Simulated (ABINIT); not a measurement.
# In2S3 (R-3c): bands and cutoff in G0W0 with ABINIT, part 2 of 2

Wanted: a converged G0W0 gap of In2S3 (R-3c), or an estimate of the limit.

ABINIT 10.8.3; PBEsol and many-body steps on it, plane waves. Known limits of the many-body steps: not at the basis limit; mesh may overstate the screening; no spin-orbit coupling; coarse k mesh.

So far. Step 3 (Screening, 2×2×2 mesh, 148 bands, screening to 50.9 eV): Local fields lower ε∞ by 3 %. On a Γ-centred mesh this coarse the value itself is usually too large, while a short band sum pulls it down. Step 4 (148 bands, 50.9 eV): The gap on the mesh goes from 0.62 eV to 1.65 eV, a correction of +1.03 eV.

## Step 6: 195 bands, 67.5 eV

This step: G0W0 on PBEsol, plane waves, norm-conserving pseudopotentials.

Contents of run.abi:

```
acell 3*1.0 Angstrom
rprim 
  3.280500000020 1.893997558088 5.856666666700
  -3.280500000020 1.893997558088 5.856666666700
  0.000000000000 -3.787995116177 5.856666666700
ntypat 2
znucl 49 16
natom 10
typat 1 1 1 1 2 2 2 2 2 2
xred 
  0.355000000000 0.355000000000 0.355000000000
  0.145000000000 0.145000000000 0.145000000000
  0.645000000000 0.645000000000 0.645000000000
  0.855000000000 0.855000000000 0.855000000000
  0.560000000000 0.940000000000 0.250000000000
  0.250000000000 0.560000000000 0.940000000000
  0.940000000000 0.250000000000 0.560000000000
  0.440000000000 0.060000000000 0.750000000000
  0.750000000000 0.440000000000 0.060000000000
  0.060000000000 0.750000000000 0.440000000000
pp_dirpath "pseudos"
pseudos "In.upf, S.upf"
ecut 33
ngkpt 2 2 2
nshiftk 1
shiftk 0 0 0
kptopt 1
chksymbreak 0
istwfk *1
occopt 1
irdwfk 1
optdriver 4
nband 195
gwcalctyp 0
ecutsigx 33
symsigma 1
nkptgw 4
kptgw 
  0.5000000000 0.0000000000 0.0000000000
  0.0000000000 0.0000000000 0.0000000000
  0.5000000000 0.5000000000 0.0000000000
  0.5000000000 0.5000000000 0.5000000000
bdgw 
  59 62
  59 62
  59 62
  57 62
ecuteps 2.48
irdscr 1
ppmodel 1
indata_prefix "in"
outdata_prefix "out"
tmpdata_prefix "tmp"
```

The run is started by

```bash
OMP_NUM_THREADS=1 mpirun -n 4 abinit run.abi > log
```

Numbers of over 12 decimals in the logs are rounded to 6 here.

Output:

```text
.Version 10.8.3 of ABINIT. v10.8.2 released Aug 2026.

 Symmetries : space group R-3 c (#167); Bravais hR (rhombohedral)
[... echo of the input left out ...]
== DATASET  1 ==================================================================
-   mpi_nproc: 4, omp_nthreads: 1 (-1 if OMP is not activated)

--- !DatasetInfo
iteration_state: {dtset: 1, }
dimensions: {natom: 10, nkpt: 4, mband: 195, nsppol: 1, nspinor: 1, nspden: 1, mpw: 13350, }
cutoff_energies: {ecut:  33.0, pawecutdg:  -1.0, }
electrons: {nelect:   1.20000000E+02, charge:   0.00000000E+00, occopt:   1.00000000E+00, tsmear:   1.00000000E-02, }

 SIGMA: Calculation of the GW corrections

 Based on a program developped by R.W. Godby, V. Olevano, G. Onida, and L. Reining.
 Incorporated in ABINIT by V. Olevano, G.-M. Rignanese, and M. Torrent.
.Using double precision arithmetic ; gwpc =  8

[... cell and pseudopotentials left out ...]
--------------------------------------------------------------------------------

 ==== K-mesh for the wavefunctions ====
 Number of points in the irreducible wedge :     4
[... list of points left out ...]
 Together with 12 symmetry operations and time-reversal symmetry
 yields     8 points in the full Brillouin Zone.

 ==== Q-mesh for screening function ====
 Number of points in the irreducible wedge :     4
[... list of points left out ...]
 Together with 12 symmetry operations and time-reversal symmetry
 yields     8 points in the full Brillouin Zone.

 vcoul_init : cutoff-mode = AUXILIARY_FUNCTION
 q-points for optical limit:   1
     1)      0.000010    0.000020    0.000030
 setmesh: FFT mesh size selected  =    72x   72x   72
          total number of points  =       373248

 Number of electrons calculated from density =  120.0000; Expected =  120.0000
[...]
59   4.609 -13.432 -15.824   2.520   0.777  -0.288 -13.333   0.099   4.708
       60   4.609 -13.432 -15.824   2.520   0.777  -0.288 -13.333   0.099   4.708
       61   7.012 -12.716  -8.745  -2.848   0.800  -0.249 -11.817   0.899   7.911
[...]
--- !SelfEnergy_ee
iteration_state: {dtset: 1, }
kpoint     : [   0.000,    0.000,    0.000, ]
spin       : 1
KS_gap     :    0.698
QP_gap     :    1.708
Delta_QP_KS:    1.010
data: !SigmaeeData |
     Band     E0 <VxcDFT>   SigX SigC(E0)      Z dSigC/dE  Sig(E)    E-E0       E
[...]
--- !SelfEnergy_ee
iteration_state: {dtset: 1, }
kpoint     : [   0.500,    0.500,    0.000, ]
spin       : 1
KS_gap     :    2.759
QP_gap     :    3.592
Delta_QP_KS:    0.833
data: !SigmaeeData |
     Band     E0 <VxcDFT>   SigX SigC(E0)      Z dSigC/dE  Sig(E)    E-E0       E
[...]
--- !SelfEnergy_ee
iteration_state: {dtset: 1, }
kpoint     : [   0.500,    0.500,    0.500, ]
spin       : 1
KS_gap     :    2.360
QP_gap     :    3.205
Delta_QP_KS:    0.845
data: !SigmaeeData |
     Band     E0 <VxcDFT>   SigX SigC(E0)      Z dSigC/dE  Sig(E)    E-E0       E
[...]
61   6.795 -12.821  -8.844  -2.823   0.802  -0.248 -11.896   0.925   7.720
       62   6.795 -12.821  -8.844  -2.823   0.802  -0.248 -11.896   0.925   7.720

 New Fermi energy :        2.028328E-01 Ha ,    5.519362E+00 eV

 === QP Band Gaps ===
  >>>> For spin  1
   Minimum direct gap =   1.7078 [eV], located at k-point      :   0.0000  0.0000  0.0000
   Fundamental gap    =   1.6224 [eV], Top of valence bands at :   0.5000  0.0000  0.0000
                                       Bottom of conduction at :   0.0000  0.0000  0.0000

== END DATASET(S) ==============================================================
================================================================================

 -outvars: echo values of variables after computation  --------
           etotal      0.0000000000E+00
            nband         195
             nkpt           4
          spgroup         167
 [... the other variables as echoed above ...]

 Calculation completed.
```

It took 27 s on 4 MPI ranks of Arm Neoverse V2, shared host; peak memory 2.5 GiB; 1.8 min of CPU time.

Numbers from this step:

| Quantity | Value |
| --- | --- |
| G0W0 gap on the mesh | 1.623 eV |
| starting gap on the mesh | 0.6218 eV |
| k of the valence top | 0.5, 0, 0 |
| k of the conduction bottom | 0, 0, 0 |
| Z at the valence top | 0.777 |
| Z at the conduction bottom | 0.805 |
| least direct G0W0 gap on the computed points | 1.708 eV |

Against G0W0 in ABINIT (2×2×2 mesh, 148 bands, screening to 50.9 eV, Godby-Needs plasmon pole), the gap moves by −0.032 eV.

## Step 7: Screening, 2×2×2 mesh, 268 bands, screening to 89.8 eV

This step: RPA screening on PBEsol, plane waves, norm-conserving pseudopotentials.

Changes to run.abi since step 6:

```diff
@@ -31,21 +31,8 @@
 irdwfk 1
-optdriver 4
-nband 195
-gwcalctyp 0
-ecutsigx 33
-symsigma 1
-nkptgw 4
-kptgw 
-  0.5000000000 0.0000000000 0.0000000000
-  0.0000000000 0.0000000000 0.0000000000
-  0.5000000000 0.5000000000 0.0000000000
-  0.5000000000 0.5000000000 0.5000000000
-bdgw 
-  59 62
-  59 62
-  59 62
-  57 62
-ecuteps 2.48
-irdscr 1
-ppmodel 1
+optdriver 3
+nband 268
+ecuteps 3.3
+inclvkb 2
+awtr 1
+symchi 1
 indata_prefix "in"
```

Output:

```text
.Version 10.8.3 of ABINIT. v10.8.2 released Aug 2026.

 Symmetries : space group R-3 c (#167); Bravais hR (rhombohedral)
[... echo of the input left out ...]
== DATASET  1 ==================================================================
-   mpi_nproc: 4, omp_nthreads: 1 (-1 if OMP is not activated)

--- !DatasetInfo
iteration_state: {dtset: 1, }
dimensions: {natom: 10, nkpt: 4, mband: 268, nsppol: 1, nspinor: 1, nspden: 1, mpw: 13350, }
cutoff_energies: {ecut:  33.0, pawecutdg:  -1.0, }
[...]
--------------------------------------------------------------------------------
[... chi0 elements left out ...]
 For q-point:  0.000010 0.000020 0.000030
  dielectric constant =  41.4757
  dielectric constant without local fields =  43.5939

  Average fulfillment of the sum rule on Im[epsilon] for q-point    1 :     50.17  [%]
[... wings left out ...]
  q-point number  2        q = ( 0.500000, 0.000000, 0.000000) [r.l.u.]
--------------------------------------------------------------------------------
[... chi0 elements left out ...]
  Average fulfillment of the sum rule on Im[epsilon] for q-point    2 :     53.82  [%]

 [... 2 further q-points ...]
```

It took 5.2 min on 4 MPI ranks; peak memory 4.3 GiB.

Numbers from this step:

```yaml
eps_infinity_with_local_fields_on_this_mesh_along_the_program_s_q_direction: 41.48
the_same_without_local_fields: 43.59
plasma_frequency: 27.53 eV
plane_waves_in_the_screening_matrix: 417
```

## Step 8: 268 bands, 89.8 eV

This step: G0W0 on PBEsol, plane waves, norm-conserving pseudopotentials.

Changes to run.abi since step 7:

```diff
@@ -31,8 +31,21 @@
 irdwfk 1
-optdriver 3
+optdriver 4
 nband 268
+gwcalctyp 0
+ecutsigx 33
+symsigma 1
+nkptgw 4
+kptgw 
+  0.5000000000 0.0000000000 0.0000000000
+  0.0000000000 0.0000000000 0.0000000000
+  0.5000000000 0.5000000000 0.0000000000
+  0.5000000000 0.5000000000 0.5000000000
+bdgw 
+  59 62
+  59 62
+  59 62
+  57 62
 ecuteps 3.3
-inclvkb 2
-awtr 1
-symchi 1
+irdscr 1
+ppmodel 1
 indata_prefix "in"
```

Output:

```text
.Version 10.8.3 of ABINIT. v10.8.2 released Aug 2026.

 Symmetries : space group R-3 c (#167); Bravais hR (rhombohedral)
[... echo of the input left out ...]
== DATASET  1 ==================================================================
-   mpi_nproc: 4, omp_nthreads: 1 (-1 if OMP is not activated)

--- !DatasetInfo
iteration_state: {dtset: 1, }
dimensions: {natom: 10, nkpt: 4, mband: 268, nsppol: 1, nspinor: 1, nspden: 1, mpw: 13350, }
cutoff_energies: {ecut:  33.0, pawecutdg:  -1.0, }
[...]
Minimum direct gap =   1.6726 [eV], located at k-point      :   0.0000  0.0000  0.0000
   Fundamental gap    =   1.5880 [eV], Top of valence bands at :   0.5000  0.0000  0.0000
                                       Bottom of conduction at :   0.0000  0.0000  0.0000

== END DATASET(S) ==============================================================
================================================================================

 -outvars: echo values of variables after computation  --------
           etotal      0.0000000000E+00
            nband         268
             nkpt           4
          spgroup         167
 [... the other variables as echoed above ...]

 Calculation completed.
```

Run time: 54 s. Hardware: 4 MPI ranks; peak memory 2.8 GiB; 3.6 min of CPU time.

Numbers from this step:

* G0W0 gap on the mesh: 1.588 eV
* starting gap on the mesh: 0.6218 eV
* k of the valence top: 0.5, 0, 0
* k of the conduction bottom: 0, 0, 0
* least direct G0W0 gap on the computed points: 1.673 eV

Against G0W0 in ABINIT (2×2×2 mesh, 195 bands, screening to 67.5 eV, Godby-Needs plasmon pole), the gap moves by −0.035 eV.

## Step 9: Screening, 2×2×2 mesh, 368 bands, screening to 116.7 eV

This step: RPA screening on PBEsol, plane waves, norm-conserving pseudopotentials.

Changes to run.abi since step 8:

```diff
@@ -31,21 +31,8 @@
 irdwfk 1
-optdriver 4
-nband 268
-gwcalctyp 0
-ecutsigx 33
-symsigma 1
-nkptgw 4
-kptgw 
-  0.5000000000 0.0000000000 0.0000000000
-  0.0000000000 0.0000000000 0.0000000000
-  0.5000000000 0.5000000000 0.0000000000
-  0.5000000000 0.5000000000 0.5000000000
-bdgw 
-  59 62
-  59 62
-  59 62
-  57 62
-ecuteps 3.3
-irdscr 1
-ppmodel 1
+optdriver 3
+nband 368
+ecuteps 4.29
+inclvkb 2
+awtr 1
+symchi 1
 indata_prefix "in"
```

Output:

```text
.Version 10.8.3 of ABINIT. v10.8.2 released Aug 2026.

 Symmetries : space group R-3 c (#167); Bravais hR (rhombohedral)
[... echo of the input left out ...]
== DATASET  1 ==================================================================
-   mpi_nproc: 4, omp_nthreads: 1 (-1 if OMP is not activated)

--- !DatasetInfo
iteration_state: {dtset: 1, }
dimensions: {natom: 10, nkpt: 4, mband: 368, nsppol: 1, nspinor: 1, nspden: 1, mpw: 13350, }
cutoff_energies: {ecut:  33.0, pawecutdg:  -1.0, }
[...]
--------------------------------------------------------------------------------
[... chi0 elements left out ...]
 For q-point:  0.000010 0.000020 0.000030
  dielectric constant =  41.4839
  dielectric constant without local fields =  43.6085

  Average fulfillment of the sum rule on Im[epsilon] for q-point    1 :     59.99  [%]
[... wings left out ...]
  q-point number  2        q = ( 0.500000, 0.000000, 0.000000) [r.l.u.]
--------------------------------------------------------------------------------
[... chi0 elements left out ...]
  Average fulfillment of the sum rule on Im[epsilon] for q-point    2 :     63.40  [%]

 [... 2 further q-points ...]
```

Wall time 8.2 min (4 MPI ranks); peak memory 5.1 GiB; 33 min of CPU time.

Numbers from this step:

| Quantity | Value |
| --- | --- |
| ε∞ with local fields, on this mesh, along the program's q direction | 41.48 |
| the same without local fields | 43.61 |
| plasma frequency | 27.53 eV |
| plane waves in the screening matrix | 629 |

## Step 10: 368 bands, 116.7 eV

This step: G0W0 on PBEsol, plane waves, norm-conserving pseudopotentials.

Changes to run.abi since step 9:

```diff
@@ -31,8 +31,21 @@
 irdwfk 1
-optdriver 3
+optdriver 4
 nband 368
+gwcalctyp 0
+ecutsigx 33
+symsigma 1
+nkptgw 4
+kptgw 
+  0.5000000000 0.0000000000 0.0000000000
+  0.0000000000 0.0000000000 0.0000000000
+  0.5000000000 0.5000000000 0.0000000000
+  0.5000000000 0.5000000000 0.5000000000
+bdgw 
+  59 62
+  59 62
+  59 62
+  57 62
 ecuteps 4.29
-inclvkb 2
-awtr 1
-symchi 1
+irdscr 1
+ppmodel 1
 indata_prefix "in"
```

Output:

```text
.Version 10.8.3 of ABINIT. v10.8.2 released Aug 2026.

 Symmetries : space group R-3 c (#167); Bravais hR (rhombohedral)
[... echo of the input left out ...]
== DATASET  1 ==================================================================
-   mpi_nproc: 4, omp_nthreads: 1 (-1 if OMP is not activated)

--- !DatasetInfo
iteration_state: {dtset: 1, }
dimensions: {natom: 10, nkpt: 4, mband: 368, nsppol: 1, nspinor: 1, nspden: 1, mpw: 13350, }
cutoff_energies: {ecut:  33.0, pawecutdg:  -1.0, }
[...]
Minimum direct gap =   1.6392 [eV], located at k-point      :   0.0000  0.0000  0.0000
   Fundamental gap    =   1.5557 [eV], Top of valence bands at :   0.5000  0.0000  0.0000
                                       Bottom of conduction at :   0.0000  0.0000  0.0000

== END DATASET(S) ==============================================================
================================================================================

 -outvars: echo values of variables after computation  --------
           etotal      0.0000000000E+00
            nband         368
             nkpt           4
          spgroup         167
 [... the other variables as echoed above ...]

 Calculation completed.
```

The job ended after 2.3 min (4 MPI ranks; peak memory 3.8 GiB).

This step gave:

```yaml
g0w0_gap_on_the_mesh: 1.556 eV
starting_gap_on_the_mesh: 0.6218 eV
k_of_the_valence_top: 0.5, 0, 0
k_of_the_conduction_bottom: 0, 0, 0
least_direct_g0w0_gap_on_the_computed_points: 1.639 eV
```

Against G0W0 in ABINIT (2×2×2 mesh, 268 bands, screening to 89.8 eV, Godby-Needs plasmon pole), the gap moves by −0.032 eV.

## Step 11: Screening, 2×2×2 mesh, 507 bands, screening to 149.7 eV

This step: RPA screening on PBEsol, plane waves, norm-conserving pseudopotentials.

Changes to run.abi since step 10:

```diff
@@ -31,21 +31,8 @@
 irdwfk 1
-optdriver 4
-nband 368
-gwcalctyp 0
-ecutsigx 33
-symsigma 1
-nkptgw 4
-kptgw 
-  0.5000000000 0.0000000000 0.0000000000
-  0.0000000000 0.0000000000 0.0000000000
-  0.5000000000 0.5000000000 0.0000000000
-  0.5000000000 0.5000000000 0.5000000000
-bdgw 
-  59 62
-  59 62
-  59 62
-  57 62
-ecuteps 4.29
-irdscr 1
-ppmodel 1
+optdriver 3
+nband 507
+ecuteps 5.5
+inclvkb 2
+awtr 1
+symchi 1
 indata_prefix "in"
```

Output:

```text
.Version 10.8.3 of ABINIT. v10.8.2 released Aug 2026.

 Symmetries : space group R-3 c (#167); Bravais hR (rhombohedral)
[... echo of the input left out ...]
== DATASET  1 ==================================================================
-   mpi_nproc: 4, omp_nthreads: 1 (-1 if OMP is not activated)

--- !DatasetInfo
iteration_state: {dtset: 1, }
dimensions: {natom: 10, nkpt: 4, mband: 507, nsppol: 1, nspinor: 1, nspden: 1, mpw: 13350, }
cutoff_energies: {ecut:  33.0, pawecutdg:  -1.0, }
[...]
--------------------------------------------------------------------------------
[... chi0 elements left out ...]
 For q-point:  0.000010 0.000020 0.000030
  dielectric constant =  41.5097
  dielectric constant without local fields =  43.6167

  Average fulfillment of the sum rule on Im[epsilon] for q-point    1 :     69.61  [%]
[... wings left out ...]
  q-point number  2        q = ( 0.500000, 0.000000, 0.000000) [r.l.u.]
--------------------------------------------------------------------------------
[... chi0 elements left out ...]
  Average fulfillment of the sum rule on Im[epsilon] for q-point    2 :     72.67  [%]

 [... 2 further q-points ...]
```

Wall time 14 min (4 MPI ranks); peak memory 6.1 GiB.

This step gave:

```
ε∞ with local fields, on this mesh, along the program's q direction : 41.51
the same without local fields                                       : 43.62
plasma frequency                                                    : 27.53 eV
plane waves in the screening matrix                                 : 917
```

## Step 12: 507 bands, 149.7 eV

This step: G0W0 on PBEsol, plane waves, norm-conserving pseudopotentials.

Changes to run.abi since step 11:

```diff
@@ -31,8 +31,21 @@
 irdwfk 1
-optdriver 3
+optdriver 4
 nband 507
+gwcalctyp 0
+ecutsigx 33
+symsigma 1
+nkptgw 4
+kptgw 
+  0.5000000000 0.0000000000 0.0000000000
+  0.0000000000 0.0000000000 0.0000000000
+  0.5000000000 0.5000000000 0.0000000000
+  0.5000000000 0.5000000000 0.5000000000
+bdgw 
+  59 62
+  59 62
+  59 62
+  57 62
 ecuteps 5.5
-inclvkb 2
-awtr 1
-symchi 1
+irdscr 1
+ppmodel 1
 indata_prefix "in"
```

Output:

```text
.Version 10.8.3 of ABINIT. v10.8.2 released Aug 2026.

 Symmetries : space group R-3 c (#167); Bravais hR (rhombohedral)
[... echo of the input left out ...]
== DATASET  1 ==================================================================
-   mpi_nproc: 4, omp_nthreads: 1 (-1 if OMP is not activated)

--- !DatasetInfo
iteration_state: {dtset: 1, }
dimensions: {natom: 10, nkpt: 4, mband: 507, nsppol: 1, nspinor: 1, nspden: 1, mpw: 13350, }
cutoff_energies: {ecut:  33.0, pawecutdg:  -1.0, }
[...]
Minimum direct gap =   1.6194 [eV], located at k-point      :   0.0000  0.0000  0.0000
   Fundamental gap    =   1.5381 [eV], Top of valence bands at :   0.5000  0.0000  0.0000
                                       Bottom of conduction at :   0.0000  0.0000  0.0000

== END DATASET(S) ==============================================================
================================================================================

 -outvars: echo values of variables after computation  --------
           etotal      0.0000000000E+00
            nband         507
             nkpt           4
          spgroup         167
 [... the other variables as echoed above ...]

 Calculation completed.
```

Wall time 6.1 min (4 MPI ranks); peak memory 5.3 GiB.

Numbers from this step:

| Quantity | Value |
| --- | --- |
| G0W0 gap on the mesh | 1.538 eV |
| starting gap on the mesh | 0.6218 eV |
| k of the valence top | 0.5, 0, 0 |
| k of the conduction bottom | 0, 0, 0 |
| least direct G0W0 gap on the computed points | 1.619 eV |

Against G0W0 in ABINIT (2×2×2 mesh, 368 bands, screening to 116.7 eV, Godby-Needs plasmon pole), the gap moves by −0.018 eV.

## Step 13: Side by side

Times are wall times on 4 MPI ranks of Arm Neoverse V2, shared host, good to a factor of about two. A run's time includes the screening step that it read.

```
                run   mesh  bands  screening cutoff (eV)  DFT gap (eV)  gap on the mesh (eV)  direct (eV)  ε∞ used     time
 148 bands, 50.9 eV  2×2×2    148                   50.9         0.622                 1.655        1.735    42.17  2.4 min
 195 bands, 67.5 eV  2×2×2    195                   67.5         0.622                 1.623        1.708    41.48  3.7 min
 268 bands, 89.8 eV  2×2×2    268                   89.8         0.622                 1.588        1.673    41.48  6.1 min
368 bands, 116.7 eV  2×2×2    368                  116.7         0.622                 1.556        1.639    41.48   11 min
507 bands, 149.7 eV  2×2×2    507                  149.7         0.622                 1.538        1.619    41.51   20 min
```

## Step 14: Outcome

```
148 bands, 50.9 eV  : 1.655 eV
195 bands, 67.5 eV  : 1.623 eV
268 bands, 89.8 eV  : 1.588 eV
368 bands, 116.7 eV : 1.556 eV
507 bands, 149.7 eV : 1.538 eV
known limits        : not at the basis limit; mesh may overstate the screening; no spin-orbit coupling; coarse k mesh
```

**Reading.** From the first rung to the last the gap moves by −0.12 eV for 8.1 times the time. A denser mesh or path gives a starting gap of 0.47 eV: the GW mesh misses a band edge, so its gaps are not the fundamental one. The 2×2×2 mesh is coarse for this cell, which bears on the long-range parts of exchange and screening. The RPA ε∞ on this mesh reaches over 25; with a narrow direct gap a coarse mesh can overstate it, and the correction is then too small. The many-body steps are scalar-relativistic: spin-orbit coupling is not in them.

[Paths, hosts, dates, memory and timing lines, banners, echoed tables and standing remarks are left out of the program output.]

[Logs are printed without paths, hosts, clocks, repeated set-up lines and the standing remarks that a program may print on its own settings, such as how far it seeks lower states.]

[Runs of the session that timed out or met a known fault of the program may be left out.]

[Hosts, paths, dates, database ids (printed as entryN), source tags and the programs' standing remarks are cut or masked in the printed files.]

[G0W0 gaps are taken among the corrected bands and points alone; a level outside them can change the order at an edge.]

[Where the unnamed code stands beside ABINIT at settings called matched, ABINIT's density can come from a denser mesh and the files from another edition; pairs whose starting gaps differed by over 0.03 eV were left out, so agreement reads better than it is.]
